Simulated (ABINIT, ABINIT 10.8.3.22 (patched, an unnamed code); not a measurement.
## Ca2Ge (Fm-3m): bands and cutoff in G0W0 with ABINIT

What does each rung of G0W0 on Ca2Ge (Fm-3m) cost, and what does it buy?

Program: ABINIT 10.8.3.22 (patched build). Level of theory: LDA and many-body steps on it, plane waves. Results are calculated unless marked as measured.

**1. The structure**

The structure is cubic, space group Fm-3m (No. 225). The conventional cell has a = 7.187 Å, b = 7.187 Å, c = 7.187 Å, α = 90.00°, β = 90.00°, γ = 90.00°. Ca has 4 Ge at 3.11 Å nearest. Ge has 8 Ca at 3.11 Å nearest. Farther neighbours are not listed.

The cell and positions are those that the Materials Project relaxed with its own functionals (PBE, PBE+U or r2SCAN), kept fixed.

**2. Empty states on the mesh, 2×2×2 mesh, 183 bands**

This step: ABINIT 10.8.3.22 (patched build); DFT, LDA, plane waves, norm-conserving pseudopotentials.

The sums over transitions need many empty states on a uniform mesh; this step solves for them.

The input, run.abi:

```
acell 3*1.0 Angstrom
rprim 
  -0.000000000000 3.593705330000 3.593705330000
  3.593705330000 -0.000000000000 3.593705330000
  3.593705330000 3.593705330000 -0.000000000000
ntypat 2
znucl 20 32
natom 3
typat 1 1 2
xred 
  0.750000000000 0.750000000000 0.750000000000
  0.250000000000 0.250000000000 0.250000000000
  0.000000000000 0.000000000000 0.000000000000
pp_dirpath "pseudos"
pseudos "Ca.upf, Ge.upf"
ecut 35
ngkpt 2 2 2
nshiftk 1
shiftk 0 0 0
kptopt 1
chksymbreak 0
iscf -2
irdden 1
istwfk *1
nband 183
nbdbuf 16
tolwfr 1e-09
nstep 60
prtvol 0
indata_prefix "in"
outdata_prefix "out"
tmpdata_prefix "tmp"
```

Command:

```console
$ abinit run.abi > log
```

Numbers of over 12 decimals in the logs are rounded to 6 here.

What it wrote:

```text
.Version 10.8.3.22 of ABINIT. v10.8.2 released Aug 2026.

 Symmetries : space group Fm -3 m (#225); Bravais cF (face-center cubic)
[... echo of the input left out ...]
== DATASET  1 ==================================================================
-   mpi_nproc: 1, omp_nthreads: -1 (-1 if OMP is not activated)

--- !DatasetInfo
iteration_state: {dtset: 1, }
dimensions: {natom: 3, nkpt: 3, mband: 183, nsppol: 1, nspinor: 1, nspden: 1, mpw: 6230, }
cutoff_energies: {ecut:  35.0, pawecutdg:  -1.0, }
[...]
2.63291    2.67587    2.67587    2.67587    2.68638    2.68638    2.68638    2.70875
   2.70875    2.70875    2.75959    2.75959    2.76132    2.76132    2.76132    2.79664
   2.79664    2.79664    2.89168    2.89175    2.89226    2.93366    2.93462
 prteigrs : prtvol=0 or 1, do not print more k-points.

== END DATASET(S) ==============================================================
================================================================================

 -outvars: echo values of variables after computation  --------
            nband         183
             nkpt           3
          spgroup         225
 [... the other variables as echoed above ...]

 Calculation completed.
```

Wall time 2.3 min (1 MPI rank of Arm Neoverse V1, shared host); peak memory 0.15 GiB.

Numbers from this step:

```yaml
gap: 0.5483 eV
k_of_the_valence_top: 0.5, 0.5, 0
k_of_the_conduction_bottom: 0.5, 0.5, 0
least_direct_gap: 0.5483 eV
k_points_computed: 3
lowest_point_of_the_top_converged_band_above_the_valence_top: 69.6606 eV
```

On this mesh the gap is 0.548 eV.

The density comes from a self-consistent run that is not shown.

**3. Screening, 2×2×2 mesh, 35 bands, screening to 62.6 eV**

The RPA dielectric matrix is built and inverted for each q.

This step: RPA screening on LDA, plane waves, norm-conserving pseudopotentials.

Edit run.abi of step 2 so:

```diff
@@ -21,10 +21,11 @@
 chksymbreak 0
-iscf -2
-irdden 1
 istwfk *1
-nband 183
-nbdbuf 16
-tolwfr 1e-09
-nstep 60
-prtvol 0
+occopt 1
+irdwfk 1
+optdriver 3
+nband 35
+ecuteps 2.3
+inclvkb 2
+awtr 1
+symchi 1
 indata_prefix "in"
```

Command:

```console
$ abinit run.abi > log
```

What it wrote:

```text
.Version 10.8.3.22 of ABINIT. v10.8.2 released Aug 2026.

 Symmetries : space group Fm -3 m (#225); Bravais cF (face-center cubic)
[... echo of the input left out ...]
== DATASET  1 ==================================================================
-   mpi_nproc: 1, omp_nthreads: -1 (-1 if OMP is not activated)

--- !DatasetInfo
iteration_state: {dtset: 1, }
dimensions: {natom: 3, nkpt: 3, mband: 35, nsppol: 1, nspinor: 1, nspden: 1, mpw: 6230, }
cutoff_energies: {ecut:  35.0, pawecutdg:  -1.0, }
electrons: {nelect:   3.40000000E+01, charge:   0.00000000E+00, occopt:   1.00000000E+00, tsmear:   1.00000000E-02, }

 SCREENING: Calculation of the susceptibility and dielectric matrices

 Based on a program developped by R.W. Godby, V. Olevano, G. Onida, and L. Reining.
 Incorporated in ABINIT by V. Olevano, G.-M. Rignanese, and M. Torrent.
.Using double precision arithmetic ; gwpc =  8

[... cell and pseudopotentials left out ...]
--------------------------------------------------------------------------------

 ==== K-mesh for the wavefunctions ====
 Number of points in the irreducible wedge :     3
[... list of points left out ...]
 Together with 48 symmetry operations and time-reversal symmetry
 yields     8 points in the full Brillouin Zone.

 ==== Q-mesh for the screening function ====
 Number of points in the irreducible wedge :     3
[... list of points left out ...]
 Together with 48 symmetry operations and time-reversal symmetry
 yields     8 points in the full Brillouin Zone.

 setmesh: FFT mesh size selected  =    32x   32x   32
          total number of points  =        32768

 vcoul_init : cutoff-mode = AUXILIARY_FUNCTION
 q-points for optical limit:   1
     1)      0.000010    0.000020    0.000030

- screening: taking advantage of time-reversal symmetry
- Maximum band index for partially occupied states nbvw = 17
- Remaining bands to be divided among processors   nbcw = 18
- Number of bands treated by each node ~18

 Number of electrons calculated from density =   34.0000; Expected =   34.0000
 average of density, n =  0.054278
 r_s =    1.6384
 omega_plasma =   22.4734 [eV]

 calculating chi0 at frequencies [eV] :
  1    0.000000E+00    0.000000E+00
  2    0.000000E+00    2.247336E+01

--------------------------------------------------------------------------------
  q-point number  1        q = ( 0.000000, 0.000000, 0.000000) [r.l.u.]
--------------------------------------------------------------------------------
[... chi0 elements left out ...]
 For q-point:  0.000010 0.000020 0.000030
  dielectric constant =  62.1320
  dielectric constant without local fields =  83.7697

  Average fulfillment of the sum rule on Im[epsilon] for q-point    1 :     24.72  [%]
[... wings left out ...]
  q-point number  2        q = ( 0.500000, 0.000000, 0.000000) [r.l.u.]
--------------------------------------------------------------------------------
[... chi0 elements left out ...]
  Average fulfillment of the sum rule on Im[epsilon] for q-point    2 :     35.39  [%]

 [... 1 further q-points ...]
```

The job ended after 6.5 s (1 MPI rank; peak memory 0.24 GiB).

Numbers from this step:

```
ε∞ with local fields, on this mesh, along the program's q direction : 62.13
the same without local fields                                       : 83.77
plasma frequency                                                    : 22.47 eV
plane waves in the screening matrix                                 : 113
```

Local fields lower ε∞ by 26 %. On a Γ-centred mesh this coarse the value itself is usually too large, while a short band sum pulls it down.

**4. 35 bands, 62.6 eV**

The self-energy is evaluated for the states that the input lists, and the levels follow from it, in one-shot runs by the linearised quasiparticle equation.

This step: G0W0 on LDA, plane waves, norm-conserving pseudopotentials.

Edit run.abi of step 3 so:

```diff
@@ -24,8 +24,17 @@
 irdwfk 1
-optdriver 3
+optdriver 4
 nband 35
+gwcalctyp 0
+ecutsigx 35
+symsigma 1
+nkptgw 2
+kptgw 
+  0.5000000000 0.5000000000 0.0000000000
+  0.0000000000 0.0000000000 0.0000000000
+bdgw 
+  16 19
+  15 20
 ecuteps 2.3
-inclvkb 2
-awtr 1
-symchi 1
+irdscr 1
+ppmodel 1
 indata_prefix "in"
```

Command:

```console
$ abinit run.abi > log
```

What it wrote:

```text
.Version 10.8.3.22 of ABINIT. v10.8.2 released Aug 2026.

 Symmetries : space group Fm -3 m (#225); Bravais cF (face-center cubic)
[... echo of the input left out ...]
== DATASET  1 ==================================================================
-   mpi_nproc: 1, omp_nthreads: -1 (-1 if OMP is not activated)

--- !DatasetInfo
iteration_state: {dtset: 1, }
dimensions: {natom: 3, nkpt: 3, mband: 35, nsppol: 1, nspinor: 1, nspden: 1, mpw: 6230, }
cutoff_energies: {ecut:  35.0, pawecutdg:  -1.0, }
electrons: {nelect:   3.40000000E+01, charge:   0.00000000E+00, occopt:   1.00000000E+00, tsmear:   1.00000000E-02, }

 SIGMA: Calculation of the GW corrections

 Based on a program developped by R.W. Godby, V. Olevano, G. Onida, and L. Reining.
 Incorporated in ABINIT by V. Olevano, G.-M. Rignanese, and M. Torrent.
.Using double precision arithmetic ; gwpc =  8

[... cell and pseudopotentials left out ...]
--------------------------------------------------------------------------------

 ==== K-mesh for the wavefunctions ====
 Number of points in the irreducible wedge :     3
[... list of points left out ...]
 Together with 48 symmetry operations and time-reversal symmetry
 yields     8 points in the full Brillouin Zone.

 ==== Q-mesh for screening function ====
 Number of points in the irreducible wedge :     3
[... list of points left out ...]
 Together with 48 symmetry operations and time-reversal symmetry
 yields     8 points in the full Brillouin Zone.

 vcoul_init : cutoff-mode = AUXILIARY_FUNCTION
 q-points for optical limit:   1
     1)      0.000010    0.000020    0.000030
 setmesh: FFT mesh size selected  =    54x   54x   54
          total number of points  =       157464

 Number of electrons calculated from density =   34.0000; Expected =   34.0000
 average of density, n =  0.054278
 r_s =    1.6384
 omega_plasma =   22.4734 [eV]

 === KS Band Gaps ===
  >>>> For spin  1
   Minimum direct gap =   0.5482 [eV], located at k-point      :   0.5000  0.5000  0.0000
   Fundamental gap    =   0.5482 [eV], Top of valence bands at :   0.5000  0.5000  0.0000
                                       Bottom of conduction at :   0.5000  0.5000  0.0000
 SIGMA fundamental parameters:
 PLASMON POLE MODEL  1
 number of plane-waves for SigmaX                 6183
 number of plane-waves for SigmaC and W            113
 number of plane-waves for wavefunctions          6183
 number of bands                                    35
 number of independent spin polarizations            1
 number of spinorial components                      1
 number of k-points in IBZ                           3
 number of q-points in IBZ                           3
 number of symmetry operations                      48
 number of k-points in BZ                            8
 number of q-points in BZ                            8
 number of frequencies for dSigma/dE                 9
 frequency step for dSigma/dE [eV]                0.25
 number of omega for Sigma on real axis              0
 max omega for Sigma on real axis  [eV]           0.00
 zcut for avoiding poles [eV]                     0.10

 EPSILON^-1 parameters (SCR file):
 dimension of the eps^-1 matrix on file            113
 dimension of the eps^-1 matrix used               113
 number of plane-waves for wavefunctions          6183
 number of bands                                    35
 number of q-points in IBZ                           3
 number of frequencies                               2
 number of real frequencies                          1
 number of imag frequencies                          1

 matrix elements of self-energy operator (all in [eV])

 Perturbative Calculation

--- !SelfEnergy_ee
iteration_state: {dtset: 1, }
kpoint     : [   0.500,    0.500,    0.000, ]
spin       : 1
KS_gap     :    0.548
QP_gap     :    1.136
Delta_QP_KS:    0.588
data: !SigmaeeData |
     Band     E0 <VxcDFT>   SigX SigC(E0)      Z dSigC/dE  Sig(E)    E-E0       E
       16   3.440 -10.703 -12.366   2.305   0.780  -0.283 -10.202   0.501   3.941
       17   3.440 -10.703 -12.366   2.305   0.780  -0.283 -10.202   0.501   3.941
       18   3.988  -8.170  -3.892  -2.904   0.793  -0.261  -7.080   1.089   5.077
       19   5.084 -10.729  -5.225  -3.300   0.783  -0.278  -9.004   1.724   6.808

--- !SelfEnergy_ee
iteration_state: {dtset: 1, }
kpoint     : [   0.000,    0.000,    0.000, ]
spin       : 1
KS_gap     :    1.561
QP_gap     :    1.898
Delta_QP_KS:    0.337
data: !SigmaeeData |
     Band     E0 <VxcDFT>   SigX SigC(E0)      Z dSigC/dE  Sig(E)    E-E0       E
       15   3.044 -10.949 -11.991   1.980   0.776  -0.289 -10.221   0.727   3.772
       16   3.044 -10.949 -11.991   1.980   0.776  -0.289 -10.221   0.727   3.772
       17   3.044 -10.949 -11.991   1.980   0.776  -0.289 -10.221   0.727   3.772
       18   4.606  -9.138  -4.890  -2.906   0.793  -0.261  -8.073   1.064   5.670
       19   5.251 -11.827  -5.754  -3.531   0.776  -0.288  -9.854   1.973   7.225
       20   5.251 -11.827  -5.754  -3.531   0.776  -0.288  -9.854   1.973   7.225

== END DATASET(S) ==============================================================
================================================================================

 -outvars: echo values of variables after computation  --------
           etotal      0.0000000000E+00
            nband          35
             nkpt           3
          spgroup         225
 [... the other variables as echoed above ...]

 Calculation completed.
```

The job ended after 5.3 s (1 MPI rank; peak memory 0.29 GiB).

Numbers from this step:

- G0W0 gap on the points computed: 1.136 eV
- starting gap on the mesh: 0.5483 eV
- k of the valence top: 0.5, 0.5, 0
- k of the conduction bottom: 0.5, 0.5, 0
- Z at the valence top: 0.78
- Z at the conduction bottom: 0.793
- least direct G0W0 gap on the computed points: 1.136 eV

The gap on the mesh goes from 0.55 eV to 1.14 eV, a correction of +0.59 eV.

**5. Screening, 2×2×2 mesh, 78 bands, screening to 114.3 eV**

This step: RPA screening on LDA, plane waves, norm-conserving pseudopotentials.

Edit run.abi of step 4 so:

```diff
@@ -24,17 +24,8 @@
 irdwfk 1
-optdriver 4
-nband 35
-gwcalctyp 0
-ecutsigx 35
-symsigma 1
-nkptgw 2
-kptgw 
-  0.5000000000 0.5000000000 0.0000000000
-  0.0000000000 0.0000000000 0.0000000000
-bdgw 
-  16 19
-  15 20
-ecuteps 2.3
-irdscr 1
-ppmodel 1
+optdriver 3
+nband 78
+ecuteps 4.2
+inclvkb 2
+awtr 1
+symchi 1
 indata_prefix "in"
```

Command:

```console
$ abinit run.abi > log
```

What it wrote:

```text
.Version 10.8.3.22 of ABINIT. v10.8.2 released Aug 2026.

 Symmetries : space group Fm -3 m (#225); Bravais cF (face-center cubic)
[... echo of the input left out ...]
== DATASET  1 ==================================================================
-   mpi_nproc: 1, omp_nthreads: -1 (-1 if OMP is not activated)

--- !DatasetInfo
iteration_state: {dtset: 1, }
dimensions: {natom: 3, nkpt: 3, mband: 78, nsppol: 1, nspinor: 1, nspden: 1, mpw: 6230, }
cutoff_energies: {ecut:  35.0, pawecutdg:  -1.0, }
electrons: {nelect:   3.40000000E+01, charge:   0.00000000E+00, occopt:   1.00000000E+00, tsmear:   1.00000000E-02, }

 SCREENING: Calculation of the susceptibility and dielectric matrices

 Based on a program developped by R.W. Godby, V. Olevano, G. Onida, and L. Reining.
 Incorporated in ABINIT by V. Olevano, G.-M. Rignanese, and M. Torrent.
.Using double precision arithmetic ; gwpc =  8

[... cell and pseudopotentials left out ...]
--------------------------------------------------------------------------------

 ==== K-mesh for the wavefunctions ====
 Number of points in the irreducible wedge :     3
[... list of points left out ...]
 Together with 48 symmetry operations and time-reversal symmetry
 yields     8 points in the full Brillouin Zone.

 ==== Q-mesh for the screening function ====
 Number of points in the irreducible wedge :     3
[... list of points left out ...]
 Together with 48 symmetry operations and time-reversal symmetry
 yields     8 points in the full Brillouin Zone.

 setmesh: FFT mesh size selected  =    36x   36x   36
          total number of points  =        46656

 vcoul_init : cutoff-mode = AUXILIARY_FUNCTION
 q-points for optical limit:   1
     1)      0.000010    0.000020    0.000030

- screening: taking advantage of time-reversal symmetry
- Maximum band index for partially occupied states nbvw = 17
- Remaining bands to be divided among processors   nbcw = 61
- Number of bands treated by each node ~61

 Number of electrons calculated from density =   34.0000; Expected =   34.0000
 average of density, n =  0.054278
 r_s =    1.6384
 omega_plasma =   22.4734 [eV]

 calculating chi0 at frequencies [eV] :
  1    0.000000E+00    0.000000E+00
  2    0.000000E+00    2.247336E+01

--------------------------------------------------------------------------------
  q-point number  1        q = ( 0.000000, 0.000000, 0.000000) [r.l.u.]
--------------------------------------------------------------------------------
[... chi0 elements left out ...]
 For q-point:  0.000010 0.000020 0.000030
  dielectric constant =  63.3077
  dielectric constant without local fields =  83.8117

  Average fulfillment of the sum rule on Im[epsilon] for q-point    1 :     46.34  [%]
[... wings left out ...]
  q-point number  2        q = ( 0.500000, 0.000000, 0.000000) [r.l.u.]
--------------------------------------------------------------------------------
[... chi0 elements left out ...]
  Average fulfillment of the sum rule on Im[epsilon] for q-point    2 :     51.71  [%]

 [... 1 further q-points ...]
```

The job ended after 19 s (1 MPI rank; peak memory 0.29 GiB).

This step gave:

- ε∞ with local fields, on this mesh, along the program's q direction: 63.31
- the same without local fields: 83.81
- plasma frequency: 22.47 eV
- plane waves in the screening matrix: 259

(Continued in part 2 of 2.)

[Paths, hosts, dates, memory and timing lines, banners, echoed tables and standing remarks are left out of the program output.]

[Logs are printed without paths, hosts, clocks, repeated set-up lines and the standing remarks that a program may print on its own settings, such as how far it seeks lower states.]

[Runs of the session that timed out or met a known fault of the program may be left out.]

[Hosts, paths, dates, database ids (printed as entryN), source tags and the programs' standing remarks are cut or masked in the printed files.]

[G0W0 gaps are taken among the corrected bands and points alone; a level outside them can change the order at an edge.]

[Where the unnamed code stands beside ABINIT at settings called matched, ABINIT's density can come from a denser mesh and the files from another edition; pairs whose starting gaps differed by over 0.03 eV were left out, so agreement reads better than it is.]
